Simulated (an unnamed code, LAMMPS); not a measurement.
# Squeezing and shearing a frame of amorphous polycarbonate of ethylene (as short chains C26O24H38) from 300 K (176 atoms): runs compared

How stiff is a frame of amorphous polycarbonate of ethylene (as short chains C26O24H38) from 300 K (176 atoms), and how do its levels respond to strain?

Computed with the unnamed code: Kohn-Sham DFT, PBE+D4, PAW (set soft_2), plane waves.

### 1. The cell as built

The cell holds 176 atoms: 52 C, 48 O and 76 H. Its edges and angles: a = 12.616 Å, b = 12.616 Å, c = 12.616 Å, α = 90.0°, β = 90.0°, γ = 90.0°. 2 polycarbonate of ethylene chains of 8 units with methyl end groups placed at random, at 1.22 g/cm³; overlaps pushed apart, then 20 ps at 800 K with MMFF94 bonds, angles, torsions, charges and radii (Halgren, J. Comput. Chem. 17, 490 (1996)) in harmonic and 12-6 forms. Snapshot after 30 ps at 300 K and fixed volume.

What the set-up can't give: The network of contacts between molecules at the start is that of the classical potential that made the cell, and needn't be the one that DFT or experiment would give. Sampling is at Γ alone.

### 2. The reference run

The reference is a single point at the end of the relaxation.

Every strained cell starts from the geometry of this run, and its atoms are relaxed with the cell held.

Its input, with most atom lines left out:

```yaml
crystal:
  lattice:
    - [12.60521, 0.06034, 0.01064]
    - [0.06034, 11.87481, 0.11204]
    - [0.01064, 0.11204, 12.59242]
  atoms:
    - { symbol: C, position: [0.10627, 0.27884, 0.27503] }
    - { symbol: O, position: [0.06107, 0.36817, 0.33762] }
    - { symbol: C, position: [0.97803, 0.3355, 0.39819] }
    - { symbol: O, position: [0.94081, 0.24161, 0.40181] }
    - { symbol: O, position: [0.94605, 0.42542, 0.45384] }
    - { symbol: C, position: [0.85569, 0.40692, 0.52364] }
    - { symbol: C, position: [0.87282, 0.46842, 0.62543] }
    [... atom lines 8 to 176 left out ...]
kpoints:
  mp_grid: { grid: [1, 1, 1] }
hamiltonian:
  xc: pbe
  dispersion: d4
scf:
  occupations: { method: gaussian, width: 0.025 }
output:
  forces: true
  stress: true
  populations: true
  dos:
    method: { smearing: { sigma: 0.08 } }
    de: 0.1
    projected: { site_lists: { C: [C], H: [H], O: [O] } }
  eigenvalues: true
  write_density: true
  write_potential: true
  volumetric_format: npy
  elf: true
```

- free energy per atom: -235.6945 eV/atom
- r.m.s. force component: 0.00691 eV/Å
- pressure: -0.002814 GPa

Filled and empty levels are parted by 5.64 eV (at Γ alone); a semilocal functional tends to put such gaps too low. In a disordered cell it changes from sample to sample, and tail or defect levels can set it.

### 3. The runs

Each row is one run, on 4 threads of AMD EPYC 9R14 (Zen 4), shared host. The free energy is the program's total, comparable only between runs with the same functional, potentials and atoms.

```csv
run,atoms,outcome,"ionic steps, all passes",free energy (eV),time,host memory (GiB)
Single point at the start,176,converged,-,-41473.441,22 s,2.9
Cell and atoms relaxed,176,converged,38,-41482.229,10 min,2.9
Single point at the relaxed geometry,176,converged,-,-41482.229,26 s,2.8
Volume -3 %,176,converged,7,-41482.213,2.2 min,2.7
Volume +3 %,176,converged,7,-41482.201,2.3 min,2.8
Volume -6 %,176,converged,8,-41482.099,2.6 min,2.7
Volume +6 %,176,converged,7,-41482.136,2.4 min,2.9
Volume -10 %,176,converged,25,-41481.843,7.5 min,2.6
Stretched by 1 % along x,176,converged,7,-41482.229,2.3 min,2.8
Compressed by 1 % along x,176,converged,5,-41482.224,1.7 min,2.8
Sheared by 2 % in xy,176,converged,6,-41482.228,1.9 min,2.8
```

In some runs the program notes that the exchange-correlation potential is rough where the density is thin and the SCF threshold is loose for the stress.

### 4. Pressure against volume

Atoms are relaxed at each volume, in the scaled cell.

| volume change (%) | volume (Å³/atom) | energy change (meV/atom) | pressure (GPa) | largest move on relaxing (Å) | bonds | gap (eV) |
| --- | --- | --- | --- | --- | --- | --- |
| -10 | 9.638 | 2.20 | 0.82 | 1.14 | 174 | 5.73 |
| -6 | 10.066 | 0.74 | 0.46 | 0.31 | 174 | 5.68 |
| -3 | 10.387 | 0.09 | 0.18 | 0.17 | 174 | 5.66 |
| +0 | 10.708 | 0.00 | 0.00 | - | 174 | 5.64 |
| +3 | 11.030 | 0.16 | -0.17 | 0.09 | 174 | 5.61 |
| +6 | 11.351 | 0.53 | -0.29 | 0.18 | 174 | 5.59 |

### 5. Uniaxial strain and shear

Stress (GPa, compression positive) less that of the relaxed cell, atoms relaxed:

| strain | xx | yy | zz | xy | energy change (meV/atom) |
| --- | --- | --- | --- | --- | --- |
| stretched by 1 % along x | -0.084 | -0.074 | -0.039 | 0.002 | 0.00 |
| compressed by 1 % along x | 0.039 | 0.006 | 0.031 | 0.003 | 0.03 |
| sheared by 2 % in xy | 0.003 | -0.034 | 0.007 | -0.048 | 0.00 |

### 6. Findings

The bulk modulus, from the slope of pressure against ln V over the three points nearest the relaxed volume, is 5.95 GPa; between neighbouring points the slope runs 8.3, 8.7, 6.2, 5.7 and 4.1 GPa from the smallest volume up, without a steady fall, so no pressure derivative is given. At -10 % some atom moved by over 0.5 Å on relaxing, so that point may sit in another local minimum. The curvature of the energy over the same three points gives 4.15 GPa instead, so stress and energy disagree and the modulus is uncertain by that much. The gap goes from 5.73 eV at the smallest volume to 5.59 eV at the largest, -0.8 eV per unit of ln V by a straight line, on the run's k-points. Stretch and compression disagree (xx stress changes of -0.08 and 0.04 GPa), so C11 is only a mean of unlike responses. In the Cartesian axes of the cell, finite differences give C11 = 6.12, C12 = 4.00, C13 = 3.51 and C66 = 2.42 GPa (the shear of 2 % is the engineering strain, εxy = 0.01).

**Limits.** Strains are finite and relaxations stop at the force tolerance of the input, which can leave moduli too stiff; they are those of a static cell at zero temperature. Volumes are changed with the cell's shape held, so in an anisotropic solid the modulus lies over the one under free hydrostatic load. The program notes that the SCF threshold of the relaxations is loose for the stress.

The DFT runs together took 34 min of wall time.

[Logs are printed without paths, hosts, clocks, repeated set-up lines and the standing remarks that a program may print on its own settings, such as how far it seeks lower states.]

[Hosts, paths, dates, database ids (printed as entryN), source tags and the programs' standing remarks are cut or masked in the printed files.]

[The MMFF94 radii named for the starting cell were scaled by 0.96; in molecules described by MMFF94, hydrogen bound to N, O or S took a small fixed 12-6 site in their place.]
